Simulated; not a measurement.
# Charge state −1 of V_Na-V_Cl in NaCl (Fm-3m)

Aim: the structure, spin and electronic states of V_Na-V_Cl in NaCl (Fm-3m) with charge −1. The model is a cell of 54 host atoms with 1 Na and 1 Cl taken out.

Calculated with an electronic-structure code; plane-wave PAW DFT, PBEsol; relaxation and single points of a defect supercell at fixed charge in a uniform background.

## Step 1: Starting point

The cell holds 52 atoms: 26 Na and 26 Cl. Its edges and angles: a = 11.883 Å, b = 11.883 Å, c = 11.883 Å, α = 60.0°, β = 60.0°, γ = 60.0°. It derives from NaCl (space group Fm-3m). Nearest the centre at fractional (0.583, 0.583, 0.417): Na32 at 3.13 Å, Na44 at 3.13 Å, Na34 at 3.13 Å, Cl31 at 3.13 Å, Na46 at 3.13 Å, Cl43 at 3.13 Å, Cl33 at 3.13 Å, Cl45 at 3.13 Å. The cell carries charge −1.

Structure file:

```xyz
52
Lattice="0.0000 8.4029 8.4029 8.4029 0.0000 8.4029 8.4029 8.4029 0.0000" Properties=species:S:1:pos:R:3 pbc="T T T"
Na    0.0000    0.0000    0.0000
Cl    2.8010    2.8010    2.8010
Na    2.8010    2.8010    0.0000
Cl    5.6019    5.6019    2.8010
Na    5.6019    5.6019    0.0000
Cl    8.4029    8.4029    2.8010
Na    2.8010    0.0000    2.8010
Cl    5.6019    2.8010    5.6019
Na    5.6019    2.8010    2.8010
Cl    8.4029    5.6019    5.6019
Na    8.4029    5.6019    2.8010
Cl   11.2038    8.4029    5.6019
Na    5.6019    0.0000    5.6019
Cl    8.4029    2.8010    8.4029
Na    8.4029    2.8010    5.6019
Cl   11.2038    5.6019    8.4029
Na   11.2038    5.6019    5.6019
Cl   14.0048    8.4029    8.4029
Na    0.0000    2.8010    2.8010
Cl    2.8010    5.6019    5.6019
Na    2.8010    5.6019    2.8010
Cl    5.6019    8.4029    5.6019
Na    5.6019    8.4029    2.8010
Cl    8.4029   11.2038    5.6019
Na    2.8010    2.8010    5.6019
Cl    5.6019    5.6019    8.4029
Na    5.6019    5.6019    5.6019
Na    8.4029    8.4029    5.6019
Cl   11.2038   11.2038    8.4029
Na    5.6019    2.8010    8.4029
Cl    8.4029    5.6019   11.2038
Na    8.4029    5.6019    8.4029
Cl   11.2038    8.4029   11.2038
Na   11.2038    8.4029    8.4029
Cl   14.0048   11.2038   11.2038
Na    0.0000    5.6019    5.6019
Cl    2.8010    8.4029    8.4029
Na    2.8010    8.4029    5.6019
Cl    5.6019   11.2038    8.4029
Na    5.6019   11.2038    5.6019
Cl    8.4029   14.0048    8.4029
Na    2.8010    5.6019    8.4029
Cl    5.6019    8.4029   11.2038
Na    5.6019    8.4029    8.4029
Cl    8.4029   11.2038   11.2038
Na    8.4029   11.2038    8.4029
Cl   11.2038   14.0048   11.2038
Na    5.6019    5.6019   11.2038
Cl    8.4029    8.4029   14.0048
Cl   11.2038   11.2038   14.0048
Na   11.2038   11.2038   11.2038
Cl   14.0048   14.0048   14.0048
```

Known beforehand: the electronic dielectric constant, 2.56, and the static one, 6.02, from a response run on this crystal (DFPT, PBEsol) at that run's own cell.

The cell's shortest repeat is 11.9 Å.

The run is spin-polarised, with the moment locked to 1 μB.

## Step 2: Geometry, PBEsol

Random displacements of about 0.05 Å break the site symmetry at the start, so that the relaxation can reach a distorted minimum if there is one. Forces are taken at one point at (¼, ¼, ¼). The cell holds 1 electron more than the neutral one, with a uniform background that keeps it neutral on the whole. The electron count is odd, so at least one spin is unpaired; this run locks the moment at 1 μB.

The input, qm1_M1.relax/input.yaml:

```yaml
crystal:
  lattice:
    - [0.0, 2.80096063, 2.80096063]
    - [2.80096063, 0.0, 2.80096063]
    - [2.80096063, 2.80096063, 0.0]
  atoms:
    - { symbol: Na, position: [0.0, 0.0, 0.0] }
    - { symbol: Cl, position: [0.5, 0.5, 0.5] }
  supercell: [3, 3, 3]
  defects: [{ vacancy: 50 }, { vacancy: 27 }]
total_charge: -1
basis:
  ecutwfc: 420
  xc_grid: 2
hamiltonian:
  xc: pbesol
  pseudopotentials: { kind: paw, paw: { folder: soft_1 }, xc_functional: pbe }
kpoints:
  mp_grid: { grid: [1, 1, 1], shift: [0.25, 0.25, 0.25] }
magnetization:
  spin_polarized: true
  initial_magnetization: 1
  spin_locking: { lock_magnetization: hard }
scf:
  occupations: { method: fixed }
  max_iter: 100
output:
  forces: true
  charged_corrections:
    epsilon: 2.56
    static_epsilon: 6.02
    defect_position: [0.583333, 0.583333, 0.416667]
relax:
  f_tol: 0.02
  max_steps: 80
  random_displacement: { amplitude: 0.05, seed: 603 }
checkpoint:
  write: "../qm1_M1.relax.run"
  compress: false
  write_wavefunctions: true
  write_every: 100000
```

Started as:

```
> dft run input.yaml --threads 4 --pin off --max-ram 7536MiB --backend cpu --events-out ev --progress --plain --runs-dir out
```

Numbers of over 12 decimals in the logs are rounded to 6 here.

The program printed:

```text
[... repeated set-up lines and file paths are left out, and long positions are rounded to six places ...]
Engine: dft, aarch64-unknown-linux-gnu
Pseudopotentials: kind: paw
Pseudopotential: Na, paw, valence charge 9, recommended cutoff 420 eV (normal), soft_1/Na.paw
Pseudopotential: Cl, paw, valence charge 7, recommended cutoff 420 eV (normal), soft_1/Cl.paw
Functional definition: PBEsol
  exchange = pbesol_x
  correlation = pbesol_c
Crystal: 52 atoms, lattice volume = 1186.628 Å³
Basis set: ecut = 420 eV, 23289 PW (Γ), exchange–correlation on 160×160×160 points (8 copies of the dense FFT grid, shifted against one another)
Bands: 261, of which v1, the nominal top of the filled ones, is band 209 counted from 1 (208 counted from 0)
Symmetry: 1 space group operations
k-points: 1
Non-local potential: Na, projectors of the file, l = 0: 3, l = 1: 2, l = 2: 1
Non-local potential: Cl, projectors of the file, l = 0: 2, l = 1: 2, l = 2: 1
PAW form: soft (Blöchl's): semilocal exchange-correlation on the pseudo side does not see the compensation charge
PAW frozen core: Na, regenerated for the run's functional, and the local potential with it (the file was generated under x = pbe(κ = 0.804, μ = 0.219515), c = pbe(β = 0.066725))
PAW frozen core: Cl, regenerated for the run's functional, and the local potential with it (the file was generated under x = pbe(κ = 0.804, μ = 0.219515), c = pbe(β = 0.066725))
PAW one-centre angular grid: Na, 110 points (default); XC on 64 Gauss nodes
PAW one-centre angular grid: Cl, 110 points (default); XC on 64 Gauss nodes
Initial density: superposition of atomic densities (chi_scale 0.1, normalization cell, long waves kept (reshape's long-wave potential 0.24 eV rms))
Starting moments: Σ|m| = 1 μB on 52 of 52 sites
Initial wavefunctions: pseudopotential atomic-orbital guess
Functional: x = pbesol(κ = 0.804, μ = 0.123457), c = pbesol(β = 0.046)
SCF iter   1: F=—  HF=-66064.455945 eV  |F-HF|=—  |Δ(HF+E_count)|=         —  Δρ=3.55e-2 (↑3.35e-2 ↓3.55e-2)  dr2=5.07e1  dr2_m=4.05e-2  M=1.000 μB ∫|m|=1.007 μB  β_m=0.30  ethr=3.10e-3  ⟨swp⟩=5.0  Hψ=1448  notcnv=0  defer=98
preconditioner: auto → Resta (q_TF=auto, 2.292 Å⁻¹)  ε∞=3.5  [insulator: Δε(μ)=1.419 eV  Ē_g=8.483 eV  n_scr=258 (ndim 8)  ℏωp=13.5 eV  f_vac=0.016  ε∞_Penn≈3.5]
spin=Collinear: Resta preconditioning applied to the charge; magnetization (m = ρ↑ − ρ↓) channel mixes plain (no charge-response kernel on spin).
SCF iter   2: F=—  HF=-66049.567746 eV  |F-HF|=—  |Δ(HF+E_count)|=    1.49e1  Δρ=2.09e-2 (↑1.94e-2 ↓2.09e-2)  dr2=2.01e1  dr2_m=2.18e-2  M=1.000 μB ∫|m|=1.007 μB  β_m=0.52  ethr=3.10e-3  ⟨swp⟩=2.5  Hψ=932  notcnv=0  defer=99
SCF iter   3: F=—  HF=-66040.717828 eV  |F-HF|=—  |Δ(HF+E_count)|=    8.85e0  Δρ=4.18e-3 (↑4.13e-3 ↓4.18e-3)  dr2=1.09e0  dr2_m=9.64e-4  M=1.000 μB ∫|m|=1.016 μB  β_m=0.76  ethr=3.10e-3  ⟨swp⟩=4.0  Hψ=852  notcnv=0  defer=101
SCF iter   4: F=—  HF=-66040.343115 eV  |F-HF|=—  |Δ(HF+E_count)|=   3.75e-1  Δρ=1.02e-3 (↑1.02e-3 ↓1.02e-3)  dr2=7.04e-2  dr2_m=4.03e-5  M=1.000 μB ∫|m|=1.024 μB  β_m=0.78  ethr=2.60e-4  ⟨swp⟩=3.0  Hψ=836  notcnv=0  defer=101
SCF iter   5: F=—  HF=-66040.339330 eV  |F-HF|=—  |Δ(HF+E_count)|=   3.79e-3  Δρ=3.56e-4 (↑3.43e-4 ↓3.56e-4)  dr2=5.77e-3  dr2_m=8.53e-6  M=1.000 μB ∫|m|=1.024 μB  β_m=0.84  ethr=1.69e-5  ⟨swp⟩=3.0  Hψ=765  notcnv=0  defer=101
SCF iter   6: F=—  HF=-66040.346098 eV  |F-HF|=—  |Δ(HF+E_count)|=   6.77e-3  Δρ=8.87e-5 (↑8.29e-5 ↓8.87e-5)  dr2=3.80e-4  dr2_m=7.02e-7  M=1.000 μB ∫|m|=1.023 μB  β_m=0.92  ethr=1.38e-6  ⟨swp⟩=3.0  Hψ=639  notcnv=0  defer=101
SCF iter   7: F=—  HF=-66040.346515 eV  |F-HF|=—  |Δ(HF+E_count)|=   4.18e-4  Δρ=1.48e-5 (↑1.48e-5 ↓1.47e-5)  dr2=1.41e-5  dr2_m=4.18e-8  M=1.000 μB ∫|m|=1.023 μB  β_m=0.96  ethr=9.10e-8  ⟨swp⟩=3.0  Hψ=722  notcnv=0  defer=101
SCF iter   8: F=-66040.346534 eV  HF=-66040.346533 eV  |F-HF|=1.38e-6  |Δ(HF+E_count)|=   1.75e-5  Δρ=6.20e-6 (↑6.20e-6 ↓5.98e-6)  dr2=2.22e-6  dr2_m=1.71e-9  M=1.000 μB ∫|m|=1.023 μB  ethr=2.40e-9  ⟨swp⟩=4.5  Hψ=1482  notcnv=0
SCF 1 converged in 8 iterations: F = -66040.346534 eV  dr2 = 2.22e-6
  greatest PAW one-centre occupation: 0.999 electrons in one spin orbital (limit 2), on the Na atom at site 27 (counted from 0), in its partial waves of l = 0
relax step   1: F+E_penalty+E_count = -66040.34653409 eV  Δ(F+E_penalty+E_count) = +0.000e0 eV  max|allowed force component| = 3.931e-1 eV/Å  Δτ_max = 0.0000 Å  (8 SCF iters, dr2 threshold 1.00e-5 eV, accepted)
[... the SCF cycles and remarks between the steps are left out from here to the last step ...]
relax step   2: F+E_penalty+E_count = -66040.67635305 eV  Δ(F+E_penalty+E_count) = -3.298e-1 eV  max|allowed force component| = 1.383e-1 eV/Å  Δτ_max = 0.1882 Å  (7 SCF iters, dr2 threshold 9.66e-6 eV, accepted)
relax step   3: F+E_penalty+E_count = -66040.71114962 eV  Δ(F+E_penalty+E_count) = -3.480e-2 eV  max|allowed force component| = 1.138e-2 eV/Å  Δτ_max = 0.0744 Å  (6 SCF iters, dr2 threshold 1.20e-6 eV, accepted)
iter 1 solved again at ethr=1.22e-10 eV; its pass at ethr=3.10e-3 eV (dr2=5.08e-7 eV) is discarded
SCF iter   1: F=—  HF=-66040.711150 eV  |F-HF|=—  |Δ(HF+E_count)|=         —  Δρ=2.86e-6 (↑2.86e-6 ↓2.85e-6)  dr2=5.06e-7  dr2_m=9.89e-11  M=1.000 μB ∫|m|=1.020 μB  β_m=0.30  ethr=1.22e-10  ⟨swp⟩=1.0  Hψ=1329  notcnv=0  defer=96
SCF iter   2: F=—  HF=-66040.711150 eV  |F-HF|=—  |Δ(HF+E_count)|=   8.02e-9  Δρ=1.91e-6 (↑1.91e-6 ↓1.90e-6)  dr2=2.60e-7  dr2_m=6.18e-11  M=1.000 μB ∫|m|=1.020 μB  β_m=0.62  ethr=1.21e-10  ⟨swp⟩=2.0  Hψ=584  notcnv=0  defer=96
SCF iter   3: F=-66040.711150 eV  HF=-66040.711150 eV  |F-HF|=1.23e-8  |Δ(HF+E_count)|=   7.01e-8  Δρ=4.64e-7 (↑4.64e-7 ↓4.59e-7)  dr2=2.22e-8  dr2_m=6.04e-12  M=1.000 μB ∫|m|=1.020 μB  ethr=2.40e-11  ⟨swp⟩=2.0  Hψ=1752  notcnv=0
SCF 4 converged in 3 iterations: F = -66040.711150 eV  dr2 = 2.22e-8
relax step   4: F+E_penalty+E_count = -66040.71114974 eV  Δ(F+E_penalty+E_count) = -1.251e-7 eV  max|allowed force component| = 1.131e-2 eV/Å  Δτ_max = 0.0000 Å  (3 SCF iters, accepted)
NSCF: frozen V_eff on 1 k-points
the band table was solved once a step of the walk had ended and its energy, with any forces and stress, was formed, with the checks that follow a solve (2660 applications of the Hamiltonian). They found nothing against the state; [...]
SCF converged after 3 iterations
Magnetization: 1.0000 μB (209.0000 up, 208.0000 down)
Absolute magnetization: 1.0212 μB (∫|ρ↑−ρ↓|, with the PAW one-centre terms)
Spin contamination: 0.0007 ħ² per cell (⟨S²⟩ above its minimum at these occupations)
Per-site moments (μB) at R_I (Å): [(0.000516519, 1.110931), (0.000380881, 1.152793), (0.00192514, 1.152990), [... 49 left out ...]
Free energy (F): -66040.711150 eV
Harris-Foulkes:  -66040.711150 eV  (|F-HF|=1.23e-8)
Internal energy: -66040.711150 eV  (E = F + TS)
E sigma→0 (E₀):  -66040.711150 eV
Fermi energy:    5.041461 (↑ 5.041461, ↓ 0.950533) eV
--- Per-component energies (eV) ---
  E_band       = -6172.528462
  E_kinetic    = 6943.494680
  E_local      = -44786.555154  (includes V_loc(G=0)·N_el)
  E_nonlocal   = 8072.125029
  E_hartree    = 15247.153043
  E_xc         = -3737.051421
  E_vxc        = -4273.229968  (∫ρ·V_xc dr)
  E_paw        = -24055.002914  (= ΣΔE_a)
  E_vpaw       = -2622.671944  (= ΣTr[D̂ρ^β])
  E_aug_tail   = 0.003382  (compensation charges beyond the density's cutoff)
  E_ewald      = -23728.339072
  E_core_change = 3.461276  (= ΣΔE_core)
  E_smearing   = -0.000000  (= −TS)
  E_closure    = 0.000000  (closes the sum)
  E_deformation_potential = -9.832598  (in the stress; not in F)
  Σ components = -66040.711150   (vs F -66040.711150, Δ=0.00e0)
--- Forces (eV/Å), atoms counted from 1 ---
  atom   1  Na    -0.00261182    -0.00092852    -0.00651717
  atom   2  Cl     0.00029916     0.00184971    -0.00106166
  [... 23 atoms left out ...]
  atom  26  Cl    -0.00033400    -0.00177971    -0.00144113
  [... 4 atoms left out ...]
  atom  31  Cl    -0.00062696    -0.00319259    -0.00153384
  atom  32  Na    -0.00228930    -0.00036539     0.00016018
  atom  33  Cl     0.00462583     0.00115219    -0.00337701
  atom  34  Na    -0.00358719    -0.00165369     0.00293668
  [... 8 atoms left out ...]
  atom  43  Cl    -0.00268798    -0.00067365    -0.00247429
  atom  44  Na     0.00000245     0.00296689     0.00563780
  atom  45  Cl     0.00015996     0.00169214    -0.00689424
  atom  46  Na    -0.00084735    -0.00041072     0.00431922
  [... 1 atom left out ...]
  atom  48  Na     0.00584802     0.00455965    -0.00054117
  [... 4 atoms left out ...]
  max |Σ_I F_I| component: 6.98e-5 eV/Å
--- Charged-cell corrections in eV (Makov–Payne, q = -1.000 e, ε = 6.020) ---
  F (periodic)     = -66040.711150  (uncorrected; the corrections below are reported, never added to it)
  E_corr1          = +0.326282  (monopole, q²α_M/2εL)
  F Makov-Payne    = -66040.384868  (F + E_corr1; no measured alignment; for a localised charge, not one spread in a band: unchecked)
  no potential alignment in this run, which stands beside a crystal: run the host's input off dft write-host-input, and read the two finished runs by dft place-levels (neither reads a slab, a wire or a sheet, whose cell leaves a vacuum)
--- Band table (eV) ---
  k-point 0 ↑: bands = ["-47.8313", "-47.8303", "-47.8284", "-47.8248", [... 253 left out ...] "10.6024", "10.6246", "10.7206", "10.7393"]
  k-point 0 ↓: bands = ["-47.8223", "-47.8221", "-47.8211", "-47.8193", [... 253 left out ...] "10.6194", "10.6419", "10.7396", "10.7554"]
--- Relaxed structure (4 steps of the walk, 4 accepted, 0 SCFs on fresh bases) ---
  F+E_penalty+E_count = -66040.71114974 eV   max|allowed force component| = 1.131e-2 eV/Å
  atoms:
    - { symbol: Na, position: [0.000296, -0.000438, 0.000534] }
    - { symbol: Cl, position: [0.166421, 0.165667, 0.168666] }
    [... 23 atoms left out ...]
    - { symbol: Cl, position: [0.499426, 0.498407, 0.167326] }
    [... 4 atoms left out ...]
    - { symbol: Cl, position: [0.493147, 0.837900, 0.161959] }
    - { symbol: Na, position: [0.338151, 0.666772, 0.333279] }
    - { symbol: Cl, position: [0.493080, 0.837966, 0.507779] }
    - { symbol: Na, position: [0.337691, 0.666959, 0.663074] }
    [... 8 atoms left out ...]
    - { symbol: Cl, position: [0.838678, 0.492105, 0.162147] }
    - { symbol: Na, position: [0.667345, 0.336967, 0.333307] }
    - { symbol: Cl, position: [0.839265, 0.492132, 0.507766] }
    - { symbol: Na, position: [0.667627, 0.337092, 0.662681] }
    [... 1 atom left out ...]
    - { symbol: Na, position: [0.666720, 0.665640, 0.006966] }
    [... 4 atoms left out ...]
```

Wall time 99 s (4 threads of Arm Neoverse V2, shared host); peak memory 3.2 GiB.

The steps of the relaxation:

```
step  energy less that of the first step (eV)  largest force component (eV/Å)
   1                                   0.0000                          0.3931
   2                                  -0.3298                          0.1383
   3                                  -0.3646                          0.0114
   4                                  -0.3646                          0.0113
```

The atoms that moved most (Å, from the sites as typed, ahead of the random displacement, the mean shift of all atoms taken out):

```csv
atom,dx,dy,dz,length
Cl49,-0.001,0.000,0.114,0.114
Cl45,0.000,0.108,-0.009,0.108
Cl33,0.105,0.000,-0.012,0.106
Cl31,0.000,-0.104,-0.012,0.105
Cl43,-0.103,0.000,-0.014,0.104
Na38,-0.060,0.000,-0.061,0.086
Na13,0.059,0.000,-0.062,0.085
Na36,-0.001,0.057,-0.058,0.082
```

The largest force component ends at 0.0113 eV/Å, within the tolerance of 0.02 eV/Å. The energy fell by 0.36 eV, counted from the randomly displaced start.

The atoms nearest to the centre after the run:

```csv
atom,distance (Å)
Na32,3.077
Na44,3.088
Na34,3.089
Na46,3.091
Cl31,3.210
Cl43,3.216
Cl33,3.217
Cl45,3.228
```

(Continued in part 2 of 2.)

[Logs are printed without paths, hosts, clocks, repeated set-up lines and the standing remarks that a program may print on its own settings, such as how far it seeks lower states.]

[Hosts, paths, dates, database ids (printed as entryN), source tags and the programs' standing remarks are cut or masked in the printed files.]

[A defect's name tells the site on which it was built; relaxed atoms can leave that site.]

[For some hosts the program warned that the k-mesh of the response run may be too coarse for force constants and the static dielectric constant; such warnings are not shown here.]
